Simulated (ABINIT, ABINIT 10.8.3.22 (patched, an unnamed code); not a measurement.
# CaF2 (Fluorite): G0W0 with ABINIT, start to end

Wanted: ground state, empty states, screening and self-energy for CaF2 (Fluorite).

Main program and level: ABINIT 10.8.3.22 (patched build); LDA and many-body steps on it, plane waves.

## 1. Set-up

The structure is cubic, space group Fm-3m (No. 225). The conventional cell has a = 5.462 Å, b = 5.462 Å, c = 5.462 Å, α = 90.00°, β = 90.00°, γ = 90.00°. Nearest to Ca lie 8 F at 2.37 Å. F has 4 Ca at 2.37 Å nearest. Farther neighbours and most contacts between anions are not listed.

The cell and positions come from the Crystallography Open Database and are kept as given unless a step says otherwise.

## 2. Ground state

This step: ABINIT 10.8.3.22 (patched build); DFT, LDA, plane waves, norm-conserving pseudopotentials.

The ground-state density comes first.

The input, run.abi:

```
acell 3*1.0 Angstrom
rprim 
  0.000000000000 2.731000000000 2.731000000000
  2.731000000000 0.000000000000 2.731000000000
  2.731000000000 2.731000000000 -0.000000000000
ntypat 2
znucl 20 9
natom 3
typat 1 2 2
xred 
  0.000000000000 0.000000000000 0.000000000000
  0.250000000000 0.250000000000 0.250000000000
  0.750000000000 0.750000000000 0.750000000000
pp_dirpath "pseudos"
pseudos "Ca.upf, F.upf"
ecut 36
ngkpt 6 6 6
nshiftk 1
shiftk 0 0 0
kptopt 1
chksymbreak 0
nband 17
occopt 1
tolvrs 1e-10
nstep 60
prtwf 0
optforces 0
optstress 0
indata_prefix "in"
outdata_prefix "out"
tmpdata_prefix "tmp"
```

Command:

```sh
> abinit run.abi > log
```

Numbers of over 12 decimals in the logs are rounded to 6 here.

Log:

```text
.Version 10.8.3.22 of ABINIT. v10.8.2 released Aug 2026.

 Symmetries : space group Fm -3 m (#225); Bravais cF (face-center cubic)
================================================================================
 Values of the parameters that define the memory need of the present run
     intxc =       0    ionmov =       0      iscf =       7    lmnmax =       6
     lnmax =       6     mgfft =      40  mpssoang =       3    mqgrid =    3001
     natom =       3  nloc_mem =       1    nspden =       1   nspinor =       1
    nsppol =       1      nsym =      48    n1xccc =    2501    ntypat =       2
    occopt =       1   xclevel =       1
-    mband =          17        mffmem =           1         mkmem =          16
       mpw =        2858          nfft =       64000          nkpt =          16
================================================================================
  Rough estimation (10% accuracy) of disk space for files :
================================================================================

--------------------------------------------------------------------------------
------------- Echo of variables that govern the present computation ------------
--------------------------------------------------------------------------------
 -outvars: echo values of preprocessed input variables --------
            acell      1.8897261259E+00  1.8897261259E+00  1.8897261259E+00 Bohr

      chksymbreak           0
             ecut      3.60000000E+01 Hartree
-          fftalg         112

              ixc       -1012
              kpt      0.00000000E+00  0.00000000E+00  0.00000000E+00
                       1.66666667E-01  0.00000000E+00  0.00000000E+00
                       3.33333333E-01  0.00000000E+00  0.00000000E+00
                       5.00000000E-01  0.00000000E+00  0.00000000E+00
                       1.66666667E-01  1.66666667E-01  0.00000000E+00
                       3.33333333E-01  1.66666667E-01  0.00000000E+00
                       5.00000000E-01  1.66666667E-01  0.00000000E+00
                      -3.33333333E-01  1.66666667E-01  0.00000000E+00
                      -1.66666667E-01  1.66666667E-01  0.00000000E+00
   [... 5 further rows ...]
                      -3.33333333E-01  3.33333333E-01  1.66666667E-01
                      -3.33333333E-01  5.00000000E-01  1.66666667E-01
         kptrlatt        6    0    0      0    6    0      0    0    6
          kptrlen      4.37911969E+01
P           mkmem          16
            natom           3
            nband          17
            ngfft          40      40      40
             nkpt          16
            nstep          60
             nsym          48
           ntypat           2
              occ      2.000000  2.000000  2.000000  2.000000  2.000000  2.000000
                       2.000000  2.000000  2.000000  2.000000  2.000000  2.000000
                       0.000000  0.000000  0.000000  0.000000  0.000000
        optforces           0
        optstress           0
            prtwf           0
            rprim      0.0000000000E+00  2.7310000000E+00  2.7310000000E+00
[...]
spgroup         225

           tolvrs      1.00000000E-10

             xred      0.0000000000E+00  0.0000000000E+00  0.0000000000E+00
[...]
znucl       20.00000    9.00000

================================================================================

 chkinp: Checking input parameters for consistency.

================================================================================
== DATASET  1 ==================================================================
-   mpi_nproc: 1, omp_nthreads: -1 (-1 if OMP is not activated)

--- !DatasetInfo
iteration_state: {dtset: 1, }
dimensions: {natom: 3, nkpt: 16, mband: 17, nsppol: 1, nspinor: 1, nspden: 1, mpw: 2858, }
cutoff_energies: {ecut:  36.0, pawecutdg:  -1.0, }
electrons: {nelect:   2.40000000E+01, charge:   0.00000000E+00, occopt:   1.00000000E+00, tsmear:   1.00000000E-02, }

 Real(R)+Recip(G) space primitive vectors, cartesian coordinates (Bohr,Bohr^-1):
 R(1)=  0.0000000  5.1608420  5.1608420  G(1)= -0.0968834  0.0968834  0.0968834
 R(2)=  5.1608420  0.0000000  5.1608420  G(2)=  0.0968834 -0.0968834  0.0968834
 R(3)=  5.1608420  5.1608420  0.0000000  G(3)=  0.0968834  0.0968834 -0.0968834
 Unit cell volume ucvol=  2.7491073E+02 bohr^3
 Angles (23,13,12)=  6.00000000E+01  6.00000000E+01  6.00000000E+01 degrees

 getcut: wavevector=  0.0000  0.0000  0.0000  ngfft=  40  40  40
         ecut(hartree)=     36.000   => boxcut(ratio)=   2.02912

--- Pseudopotential description ------------------------------------------------
- Ca Generated using ONCVPSP code by D. R. Hamann
- 20.00000  10.00000  180309                  znucl, zion, pspdat
12 -1012 2 -1 1724                            pspcod,pspxc,lmax,lloc,mmax
     nproj     2     2     2
  pspatm : epsatm=   12.51424511
         --- l  ekb(1:nproj) -->
[...]
pspatm: atomic psp has been read  and splines computed

- F Generated using ONCVPSP code by D. R. Hamann
-  9.00000   7.00000  201202                  znucl, zion, pspdat
12 -1012 2 -1 824                             pspcod,pspxc,lmax,lloc,mmax
     nproj     2     2     1
  pspatm : epsatm=    4.94580260
         --- l  ekb(1:nproj) -->
[...]
2   -2.364936
 pspatm: atomic psp has been read  and splines computed

   5.37740407E+02                                ecore*ucvol(ha*bohr**3)
--------------------------------------------------------------------------------

_setup2: Arith. and geom. avg. npw (full set) are    2834.199    2834.169

================================================================================

--- !BeginCycle
iteration_state: {dtset: 1, }
solver: {iscf: 7, nstep: 60, nline: 4, wfoptalg: 0, }
tolerances: {tolvrs: 1.00E-10, }

     iter   Etot(hartree)      deltaE(h)  residm     vres2
 ETOT  1  -87.977077106412    -8.798E+01 8.689E-02 2.435E+02
 ETOT  2  -87.998342006827    -2.126E-02 5.165E-02 2.809E+02
 ETOT  3  -88.098371342174    -1.000E-01 4.497E-03 4.640E+00
 ETOT  4  -88.099632041520    -1.261E-03 1.525E-03 1.234E-02
 ETOT  5  -88.099635113120    -3.072E-06 1.346E-03 1.236E-03
 ETOT  6  -88.099635264084    -1.510E-07 3.474E-03 1.102E-04
 ETOT  7  -88.099635271649    -7.565E-09 1.704E-03 2.789E-05
 ETOT  8  -88.099635276679    -5.030E-09 3.333E-03 6.923E-07
 ETOT  9  -88.099635276764    -8.504E-11 1.023E-03 4.474E-10
 ETOT 10  -88.099635276759     5.556E-12 1.554E-03 1.985E-11

 At SCF step   10       vres2   =  1.99E-11 < tolvrs=  1.00E-10 =>converged.

--- !ResultsGS
iteration_state: {dtset: 1, }
comment   : Summary of ground state results
lattice_vectors:
- [  0.0000000,   5.1608420,   5.1608420, ]
- [  5.1608420,   0.0000000,   5.1608420, ]
- [  5.1608420,   5.1608420,  -0.0000000, ]
lattice_lengths: [   7.29853,    7.29853,    7.29853, ]
lattice_angles: [ 60.000,  60.000,  60.000, ] # degrees, (23, 13, 12)
lattice_volume:   2.7491073E+02
convergence: {deltae:  5.556E-12, res2:  1.985E-11, residm:  1.554E-03, diffor:  0.000E+00, }
etotal    :  -8.80996353E+01
entropy   :   0.00000000E+00
fermie    :   2.74869346E-02
cartesian_stress_tensor: null
pressure_GPa: null
xred      :
- [  0.0000E+00,   0.0000E+00,   0.0000E+00, Ca]
- [  2.5000E-01,   2.5000E-01,   2.5000E-01,  F]
- [  7.5000E-01,   7.5000E-01,   7.5000E-01,  F]
cartesian_forces: null
force_length_stats: {min: null, max: null, mean: null, }

 Integrated electronic density in atomic spheres:
 ------------------------------------------------
 Atom  Sphere_radius  Integrated_density
[...]
2        2.00000          7.04022151
    3        2.00000          7.04022151
================================================================================

 ----iterations are completed or convergence reached----

 Mean square residual over all n,k,spin=   10.496E-06; max=  15.541E-04
 reduced coordinates (array xred) for    3 atoms
       0.000000000000      0.000000000000      0.000000000000
       0.250000000000      0.250000000000      0.250000000000
       0.750000000000      0.750000000000      0.750000000000
 rms dE/dt=  0.0000E+00; max dE/dt=  0.0000E+00; dE/dt below (all hartree)
    1       0.000000000000      0.000000000000      0.000000000000
    2       0.000000000000      0.000000000000      0.000000000000
    3       0.000000000000      0.000000000000      0.000000000000

 cartesian coordinates (angstrom) at end:
    1      0.000000     0.000000     0.000000
    2      1.365500     1.365500     1.365500
    3      4.096500     4.096500     4.096500
 length scales=  1.889726125908  1.889726125908  1.889726125908 bohr
              =  1.000000000000  1.000000000000  1.000000000000 angstroms
 prteigrs : about to open file out_EIG
 Fermi (or HOMO) energy (hartree) =   0.02749   Average Vxc (hartree)=  -0.38404
 Eigenvalues (hartree) for nkpt=  16  k points:
 kpt#   1, nband= 17, wtk=  0.00463, kpt=  0.0000  0.0000  0.0000 (reduced coord)
  -1.27732   -0.68833   -0.65831   -0.58570   -0.58570   -0.58570   -0.05157   -0.05157
  -0.05157    0.01803    0.01803    0.01803    0.28283    0.36068    0.36068    0.43939
   0.43939
 prteigrs : prtvol=0 or 1, do not print more k-points.

--- !EnergyTerms
iteration_state     : {dtset: 1, }
comment             : Components of total free energy in Hartree
kinetic             :  4.55695032833905E+01
hartree             :  2.22149490119283E+01
xc                  : -1.81518610001680E+01
Ewald energy        : -6.00259886384456E+01
psp_core            :  1.95605460246763E+00
local_psp           : -7.73909115011988E+01
non_local_psp       : -2.27138103473275E+00
total_energy        : -8.80996352767586E+01
total_energy_eV     : -2.39731320364593E+03
band_energy         : -8.96844680049371E+00

== END DATASET(S) ==============================================================
================================================================================

 -outvars: echo values of variables after computation  --------
           etotal     -8.8099635277E+01
            nband          17
             nkpt          16
          spgroup         225
 [... the other variables as echoed above ...]

 Calculation completed.
```

Run time: 24 s. Hardware: 1 MPI rank of Arm Neoverse V1, shared host; peak memory 0.07 GiB.

This step gave:

```yaml
total_energy: -2397.3132 eV
gap: 6.948 eV
k_of_the_valence_top: 0.5, 0.5, 0
k_of_the_conduction_bottom: 0, 0, 0
least_direct_gap: 7.206 eV
```

The gap is indirect, with the least direct gap 0.26 eV higher.

## 3. Bands along the symmetry lines

The cheap functional maps the bands first; the places of the edges decide which points the dearer methods must see.

The input, run.abi:

```
acell 3*1.0 Angstrom
rprim 
  0.000000000000 2.731000000000 2.731000000000
  2.731000000000 0.000000000000 2.731000000000
  2.731000000000 2.731000000000 -0.000000000000
ntypat 2
znucl 20 9
natom 3
typat 1 2 2
xred 
  0.000000000000 0.000000000000 0.000000000000
  0.250000000000 0.250000000000 0.250000000000
  0.750000000000 0.750000000000 0.750000000000
pp_dirpath "pseudos"
pseudos "Ca.upf, F.upf"
ecut 36
iscf -2
irdden 1
kptopt 0
nkpt 50
kpt 
  0.00000000 0.00000000 0.00000000
  0.06250000 0.00000000 0.06250000
  0.12500000 0.00000000 0.12500000
  0.18750000 0.00000000 0.18750000
  0.25000000 0.00000000 0.25000000
  0.31250000 0.00000000 0.31250000
  0.37500000 0.00000000 0.37500000
  0.43750000 0.00000000 0.43750000
  0.50000000 0.00000000 0.50000000
  0.51562500 0.03125000 0.51562500
  0.53125000 0.06250000 0.53125000
  0.54687500 0.09375000 0.54687500
  0.56250000 0.12500000 0.56250000
  0.57812500 0.15625000 0.57812500
  0.59375000 0.18750000 0.59375000
  0.60937500 0.21875000 0.60937500
  0.62500000 0.25000000 0.62500000
  0.37500000 0.37500000 0.75000000
  0.32812500 0.32812500 0.65625000
  0.28125000 0.28125000 0.56250000
  0.23437500 0.23437500 0.46875000
  0.18750000 0.18750000 0.37500000
  0.14062500 0.14062500 0.28125000
  0.09375000 0.09375000 0.18750000
  0.04687500 0.04687500 0.09375000
  0.00000000 0.00000000 0.00000000
  0.06250000 0.06250000 0.06250000
  0.12500000 0.12500000 0.12500000
  0.18750000 0.18750000 0.18750000
  0.25000000 0.25000000 0.25000000
  0.31250000 0.31250000 0.31250000
  0.37500000 0.37500000 0.37500000
  0.43750000 0.43750000 0.43750000
  0.50000000 0.50000000 0.50000000
  0.50000000 0.46875000 0.53125000
  0.50000000 0.43750000 0.56250000
  0.50000000 0.40625000 0.59375000
  0.50000000 0.37500000 0.62500000
  0.50000000 0.34375000 0.65625000
  0.50000000 0.31250000 0.68750000
  0.50000000 0.28125000 0.71875000
  0.50000000 0.25000000 0.75000000
  0.50000000 0.21875000 0.71875000
  0.50000000 0.18750000 0.68750000
  0.50000000 0.15625000 0.65625000
  0.50000000 0.12500000 0.62500000
  0.50000000 0.09375000 0.59375000
  0.50000000 0.06250000 0.56250000
  0.50000000 0.03125000 0.53125000
  0.50000000 0.00000000 0.50000000
istwfk *1
nband 19
nbdbuf 2
tolwfr 1e-08
nstep 40
prtwf 0
prtvol 0
indata_prefix "in"
outdata_prefix "out"
tmpdata_prefix "tmp"
```

Command:

```sh
> abinit run.abi > log
```

Log:

```text
.Version 10.8.3.22 of ABINIT. v10.8.2 released Aug 2026.

 Symmetries : space group Fm -3 m (#225); Bravais cF (face-center cubic)
[... echo of the input left out ...]
== DATASET  1 ==================================================================
-   mpi_nproc: 1, omp_nthreads: -1 (-1 if OMP is not activated)

--- !DatasetInfo
iteration_state: {dtset: 1, }
dimensions: {natom: 3, nkpt: 50, mband: 19, nsppol: 1, nspinor: 1, nspden: 1, mpw: 2874, }
cutoff_energies: {ecut:  36.0, pawecutdg:  -1.0, }
electrons: {nelect:   2.40000000E+01, charge:   0.00000000E+00, occopt:   1.00000000E+00, tsmear:   1.00000000E-02, }

 Real(R)+Recip(G) space primitive vectors, cartesian coordinates (Bohr,Bohr^-1):
 R(1)=  0.0000000  5.1608420  5.1608420  G(1)= -0.0968834  0.0968834  0.0968834
 R(2)=  5.1608420  0.0000000  5.1608420  G(2)=  0.0968834 -0.0968834  0.0968834
 R(3)=  5.1608420  5.1608420  0.0000000  G(3)=  0.0968834  0.0968834 -0.0968834
 Unit cell volume ucvol=  2.7491073E+02 bohr^3
 Angles (23,13,12)=  6.00000000E+01  6.00000000E+01  6.00000000E+01 degrees

 getcut: wavevector=  0.0000  0.0000  0.0000  ngfft=  40  40  40
         ecut(hartree)=     36.000   => boxcut(ratio)=   2.02912

--- Pseudopotential description ------------------------------------------------
- Ca Generated using ONCVPSP code by D. R. Hamann
- 20.00000  10.00000  180309                  znucl, zion, pspdat
12 -1012 2 -1 1724                            pspcod,pspxc,lmax,lloc,mmax
     nproj     2     2     2
  pspatm : epsatm=   12.51424511
         --- l  ekb(1:nproj) -->
             0   10.026170    0.975458
             1    2.942990    0.445396
             2   -3.490458   -1.115963
 pspatm: atomic psp has been read  and splines computed

- F Generated using ONCVPSP code by D. R. Hamann
-  9.00000   7.00000  201202                  znucl, zion, pspdat
12 -1012 2 -1 824                             pspcod,pspxc,lmax,lloc,mmax
     nproj     2     2     1
  pspatm : epsatm=    4.94580260
         --- l  ekb(1:nproj) -->
[...]
2   -2.364936
 pspatm: atomic psp has been read  and splines computed

--------------------------------------------------------------------------------

================================================================================
 prteigrs : about to open file out_EIG
 Non-SCF case, kpt    1 (  0.00000  0.00000  0.00000), residuals and eigenvalues=
  2.10E-09  7.44E-09  8.43E-09  1.73E-09  3.81E-09  9.83E-09  2.65E-09  3.33E-09
  5.44E-09  1.46E-09  8.23E-09  9.36E-09  1.43E-09  1.89E-09  5.29E-09  5.59E-09
[...]
-1.2773E+00 -6.8833E-01 -6.5831E-01 -5.8570E-01 -5.8570E-01 -5.8570E-01
 -5.1568E-02 -5.1568E-02 -5.1568E-02  1.8025E-02  1.8025E-02  1.8025E-02
  2.8283E-01  3.6068E-01  3.6068E-01  4.3939E-01  4.3939E-01  4.3939E-01
  6.3485E-01
 Non-SCF case, kpt    2 (  0.06250  0.00000  0.06250), residuals and eigenvalues=
  7.75E-09  7.21E-09  3.82E-09  1.77E-09  7.93E-09  2.52E-09  2.28E-09  4.15E-09
[...]
6.3104E-01
 Non-SCF case, kpt    3 (  0.12500  0.00000  0.12500), residuals and eigenvalues=
[...]
6.2286E-01
[...]
Non-SCF case, kpt   49 (  0.50000  0.03125  0.53125), residuals and eigenvalues=
[...]
5.6199E-01
 Non-SCF case, kpt   50 (  0.50000  0.00000  0.50000), residuals and eigenvalues=
[...]
-7.4685E-02 -3.3967E-02 -3.3967E-02  1.3923E-02  1.3923E-02  2.7487E-02
  3.1780E-01  3.7499E-01  3.9643E-01  4.2631E-01  4.2631E-01  5.0478E-01
  5.6237E-01

--- !ResultsGS
iteration_state: {dtset: 1, }
comment   : Summary of ground state results
lattice_vectors:
- [  0.0000000,   5.1608420,   5.1608420, ]
- [  5.1608420,   0.0000000,   5.1608420, ]
- [  5.1608420,   5.1608420,  -0.0000000, ]
lattice_lengths: [   7.29853,    7.29853,    7.29853, ]
lattice_angles: [ 60.000,  60.000,  60.000, ] # degrees, (23, 13, 12)
lattice_volume:   2.7491073E+02
convergence: {deltae:  0.000E+00, res2:  0.000E+00, residm:  9.993E-09, diffor:  0.000E+00, }
etotal    :  -8.80996353E+01
entropy   :   0.00000000E+00
fermie    :   2.74869346E-02
cartesian_stress_tensor: null
pressure_GPa: null
xred      :
- [  0.0000E+00,   0.0000E+00,   0.0000E+00, Ca]
- [  2.5000E-01,   2.5000E-01,   2.5000E-01,  F]
- [  7.5000E-01,   7.5000E-01,   7.5000E-01,  F]
cartesian_forces: null
force_length_stats: {min: null, max: null, mean: null, }

 Integrated electronic density in atomic spheres:
 ------------------------------------------------
 Atom  Sphere_radius  Integrated_density
[...]
================================================================================

 ----iterations are completed or convergence reached----

 Mean square residual over all n,k,spin=   51.057E-10; max=  99.933E-10
 reduced coordinates (array xred) for    3 atoms
[...]
cartesian coordinates (angstrom) at end:
    1      0.000000     0.000000     0.000000
    2      1.365500     1.365500     1.365500
    3      4.096500     4.096500     4.096500
 length scales=  1.889726125908  1.889726125908  1.889726125908 bohr
              =  1.000000000000  1.000000000000  1.000000000000 angstroms
 prteigrs : about to open file out_EIG
 Eigenvalues (hartree) for nkpt=  50  k points:
 kpt#   1, nband= 19, wtk=  1.00000, kpt=  0.0000  0.0000  0.0000 (reduced coord)
[...]
kpt#   2, nband= 19, wtk=  1.00000, kpt=  0.0625  0.0000  0.0625 (reduced coord)
[...]
kpt#   3, nband= 19, wtk=  1.00000, kpt=  0.1250  0.0000  0.1250 (reduced coord)
[...]
kpt#  49, nband= 19, wtk=  1.00000, kpt=  0.5000  0.0313  0.5313 (reduced coord)
[...]
0.42634    0.50713    0.56199
 kpt#  50, nband= 19, wtk=  1.00000, kpt=  0.5000  0.0000  0.5000 (reduced coord)
  -1.27554   -0.70247   -0.67017   -0.58983   -0.58983   -0.55846   -0.07469   -0.03397
  -0.03397    0.01392    0.01392    0.02749    0.31780    0.37499    0.39643    0.42631
   0.42631    0.50478    0.56237

== END DATASET(S) ==============================================================
================================================================================

 -outvars: echo values of variables after computation  --------
            nband          19
             nkpt          50
          spgroup         225
 [... the other variables as echoed above ...]

 Calculation completed.
```

Elapsed: 40 s, on 1 MPI rank; peak memory 0.1 GiB.

This step gave:

```yaml
gap: 6.948 eV
k_of_the_valence_top: 0.5, 0, 0.5
k_of_the_conduction_bottom: 0, 0, 0
least_direct_gap: 7.206 eV
```

The gap is 6.948 eV, as in the run before at this level.

Electronic bands along the path, in eV, zero at the top of the highest filled band:

```csv
point,band 9,band 10,band 11,band 12,band 13,band 14,band 15,band 16
Γ,-2.15,-0.26,-0.26,-0.26,6.95,9.07,9.07,11.21
halfway,-1.66,-1.17,-0.26,-0.26,8.37,9.24,9.52,10.46
X,-1.67,-0.37,-0.37,0.00,7.90,9.46,10.04,10.85
halfway,-1.64,-0.44,-0.39,-0.02,7.98,9.50,9.95,10.62
U,-1.53,-0.66,-0.45,-0.10,8.16,9.64,9.74,10.29
jump to K,-1.53,-0.66,-0.45,-0.10,8.16,9.64,9.74,10.29
halfway,-1.37,-1.22,-0.82,-0.23,8.52,9.16,9.42,10.53
Γ,-2.15,-0.26,-0.26,-0.26,6.95,9.07,9.07,11.21
halfway,-1.71,-0.84,-0.52,-0.52,8.27,9.18,9.18,10.80
L,-1.32,-1.27,-0.85,-0.85,9.29,9.29,9.68,10.34
halfway,-1.30,-0.98,-0.51,-0.43,8.53,9.47,9.79,10.24
W,-1.06,-1.06,-0.28,-0.09,8.23,9.67,9.87,9.87
halfway,-1.50,-0.58,-0.33,-0.04,8.05,9.55,9.88,10.42
X,-1.67,-0.37,-0.37,0.00,7.90,9.46,10.04,10.85
```

(Continued in part 2 of 2.)

[Paths, hosts, dates, memory and timing lines, banners, echoed tables and standing remarks are left out of the program output.]

[Logs are printed without paths, hosts, clocks, repeated set-up lines and the standing remarks that a program may print on its own settings, such as how far it seeks lower states.]

[Runs of the session that timed out or met a known fault of the program may be left out.]

[Hosts, paths, dates, database ids (printed as entryN), source tags and the programs' standing remarks are cut or masked in the printed files.]

[G0W0 gaps are taken among the corrected bands and points alone; a level outside them can change the order at an edge.]

[Where the unnamed code stands beside ABINIT at settings called matched, ABINIT's density can come from a denser mesh and the files from another edition; pairs whose starting gaps differed by over 0.03 eV were left out, so agreement reads better than it is.]
